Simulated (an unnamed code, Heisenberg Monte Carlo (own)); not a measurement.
# MnCu2SnSe4: checking a spin model with pencil and paper

Task: from a short table of exchange couplings for MnCu2SnSe4, derive the molecular field and what follows from it.

Program: the unnamed code. Level of theory: LDA with U = 6 eV on Cu d and U = 4 eV on Mn d; plane-wave spin-polarised DFT, collinear, default PAW files, exchange couplings from one run's states. Results are calculated unless marked as measured.

In doubt: couplings from runs with rigid moments are approximate, which bears on exchange couplings and what follows from them.

### 1. The structure

The structure is tetragonal, space group I-42m (No. 121). Conventional cell: a = 5.795 Å, b = 5.795 Å, c = 11.483 Å, α = 90.00°, β = 90.00°, γ = 90.00°. Nearest to Mn lie 4 Se at 2.52 Å. Nearest to Cu lie 4 Se at 2.43 Å. Nearest to Sn lie 4 Se at 2.63 Å. Se has 2 Cu at 2.43 Å and 1 Mn at 2.52 Å and 1 Sn at 2.63 Å nearest. Nearest to Se lie 2 Cu at 2.43 Å and 1 Mn at 2.52 Å and 1 Sn at 2.63 Å. Farther neighbours and most contacts between anions are not listed.

### 2. Given

File input.yaml:

```yaml
crystal:
  lattice:
    - [-2.89735, 2.89735, 5.74141]
    - [5.7947, -5.7947, 11.48282]
    - [2.89735, 2.89735, -5.74141]
  atoms:
    - { symbol: Mn, position: [0.0, 0.0, 0.0], spin: 4.3 }
    - { symbol: Mn, position: [0.0, 0.5, 0.0], spin: -4.3 }
    - { symbol: Cu, position: [0.25, 0.375, 0.5] }
    - { symbol: Cu, position: [0.25, 0.875, 0.5] }
    - { symbol: Cu, position: [0.75, 0.125, 0.5] }
    - { symbol: Cu, position: [0.75, 0.625, 0.5] }
    - { symbol: Sn, position: [0.5, 0.25, 0.0] }
    - { symbol: Sn, position: [0.5, 0.75, 0.0] }
    - { symbol: Se, position: [0.377868, 0.4470655, 0.0] }
    - { symbol: Se, position: [0.377868, 0.9470655, 0.0] }
    - { symbol: Se, position: [0.622132, 0.311066, 0.516263] }
    - { symbol: Se, position: [0.622132, 0.811066, 0.516263] }
    - { symbol: Se, position: [0.105869, 0.0529345, 0.483737] }
    - { symbol: Se, position: [0.105869, 0.5529345, 0.483737] }
    - { symbol: Se, position: [0.894131, 0.188934, 0.0] }
    - { symbol: Se, position: [0.894131, 0.688934, 0.0] }
magnetization:
  spin_polarized: true
kpoints:
  mp_grid: { grid: [6, 3, 6] }
  band_path:
    path:
      - [0.0, 0.0, 0.0]
      - [-0.3136655959, 0.6273311918, -0.3136655959]
      - [-0.6863344041, -0.6273311918, 0.3136655959]
      - [-0.5, -1.0, 0.5]
      - [0.0, 0.0, 0.0]
      - [-0.5, -0.5, 0.5]
      - [-0.7181672021, -0.0636655959, 0.2818327979]
    npoints: 11
hamiltonian:
  xc: lda
  hubbard:
    sites:
      - { species: Cu, l: d, u_eff: 6.0, starting_ns: occupation_matrices }
      - { species: Mn, l: d, u_eff: 4.0, starting_ns: occupation_matrices }
    projectors: ortho-atomic
scf:
  occupations: { method: fermi_dirac, width: 0.1 }
  lower_state_search: "off"
output:
  write_bands: true
  eigenstates:
    nscf_kmesh: { grid: [8, 4, 8] }
    top_band: c196
    exchange_couplings: { magnetic: [{ species: Mn }], moments: rigid }
checkpoint:
  read: ground.run
```

Launch:

```sh
dft run input.yaml --threads 4 --pin off --max-ram 8192MiB --backend cpu --events-out ev --progress --plain --runs-dir out
```

Numbers of over 12 decimals in the logs are rounded to 6 here.

What it wrote:

```text
[...]
k-point 0 ↑: bands = [... 127 lower, 6.6218, 7.5066, 7.5077, 7.5591, 7.6600, 9.1021, 9.5766, 9.9331, ... 28 higher]
  k-point 1 ↑: bands = [... 127 lower, 6.7909, 6.9747, 7.2386, 7.4766, 8.4514, 8.6739, 9.8258, 10.1151, ... 28 higher]
  k-point 2 ↑: bands = [... 127 lower, 6.7177, 6.8989, 7.0448, 7.2927, 8.4728, 8.7081, 9.9944, 10.1322, ... 28 higher]
  k-point 33 ↓: bands = [... 127 lower, 6.4367, 6.6332, 6.8633, 7.2385, 8.5821, 8.9553, 9.6089, 9.7839, ... 28 higher]
Occupation matrices written to <dir>
[key lines of the parts left out:]
SCF converged after 11 iterations
Magnetization: 0.0000 μB (131.0000 up, 131.0000 down)
Free energy (F): -88729.694873 eV
Fermi energy:    7.797575 eV
```

Wall time 40 min (4 threads of Arm Neoverse V2, shared host); peak memory 6.4 GiB; 2.7 h of CPU time.

This run about the antiferromagnetic state, at rigid moments, gave the couplings below. The convention is E = −Σ J_ij e_i·e_j over ordered pairs of unit vectors, so every pair counts twice and J > 0 favours parallel moments. The Mn atoms that carry the moments see the same couplings, so one of them stands for all; s is +1 for neighbours whose moment is parallel in this state and −1 for opposed ones.

```tsv
distance (Å)	neighbours z	s	J (meV)
5.79	2	+1	-0.169
5.79	2	-1	-0.172
7.05	4	+1	0.0772
7.05	4	-1	0.0698
8.19	4	-1	-0.728
10.81	8	+1	-0.118
10.81	8	-1	-0.118
```

Shells beyond 10.81 Å are left out: from this cut on the running sum stays, over the next shells, within 2.5 % of the sum out to 11.5 Å, so closeness to the program's value is partly built in; the exercise shows the formula.

### 3. Mean-field temperature

In mean field each spin sees h = 2 J₀ m along its own direction, with J₀ = Σ z s J (the 2 comes from counting each pair twice). For classical unit spins m = coth x − 1/x with x = h/k_BT, which is x/3 for small x, so order sets in at k_BT = 2 J₀/3.

| distance (Å) | z × s × J | term (meV) | running J₀ (meV) | 2 J₀/3k_B (K) |
| --- | --- | --- | --- | --- |
| 5.79 | 2 × (+1) × (-0.169) | -0.338 | -0.338 | -2.61 |
| 5.79 | 2 × (-1) × (-0.172) | 0.344 | 0.00600 | 0.0464 |
| 7.05 | 4 × (+1) × (0.0772) | 0.309 | 0.315 | 2.44 |
| 7.05 | 4 × (-1) × (0.0698) | -0.279 | 0.0356 | 0.275 |
| 8.19 | 4 × (-1) × (-0.728) | 2.91 | 2.95 | 22.8 |
| 10.81 | 8 × (+1) × (-0.118) | -0.944 | 2.00 | 15.5 |
| 10.81 | 8 × (-1) × (-0.118) | 0.944 | 2.95 | 22.8 |

With k_B = 0.08617 meV/K: T = 2 × 2.948 / (3 × 0.08617) = 22.8 K. The program, summing all shells, gives 22.6 K.

### 4. Outcome

```
J₀ from the table                     : 2.95 meV
mean-field temperature by hand        : 22.8 K
mean-field temperature of the program : 22.6 K
```

The table gives J₀ = 2.95 meV and a mean-field temperature of 22.8 K, 1.1 % from the program's value. Summed by distance, the neighbours at 8.19 Å support the order most, with 2.91 meV. The negative terms, 3 of 7, work against the order and lower J₀ by 1.56 meV together. Monte Carlo (own code) at these settings puts a heat-capacity peak at 11.0 K, with an order of 0.05 along this pattern at the lowest temperature, so the peak need not be this order's. Mean field leaves out fluctuations and overshoots; the program gave no Tyablikov temperature for this state.

To bear in mind: This exercise is set only for crystals whose listed pairs give the program's mean-field value within 4 %, so that agreement is no test of the method. Temperatures are for classical spins of fixed length. Couplings at rigid moments can miss size and sign. The cell is a computed entry of a database, at its computed volume; whether it is the phase that this substance takes at low temperature was not checked, so the results belong to this structure alone. The program's own search for lower states was off in the run that this rests on.

[Logs and program files are shortened in this print: banners, set-up blocks, solver, clock and traceback lines can be left out without a mark of their own.]

[Logs are printed without paths, hosts, clocks, repeated set-up lines and the standing remarks that a program may print on its own settings, such as how far it seeks lower states.]

[Hosts, paths, dates, database ids (printed as entryN), source tags and the programs' standing remarks are cut or masked in the printed files.]

[Where a cell is said to come from a database of computed structures, the database is the Materials Project.]
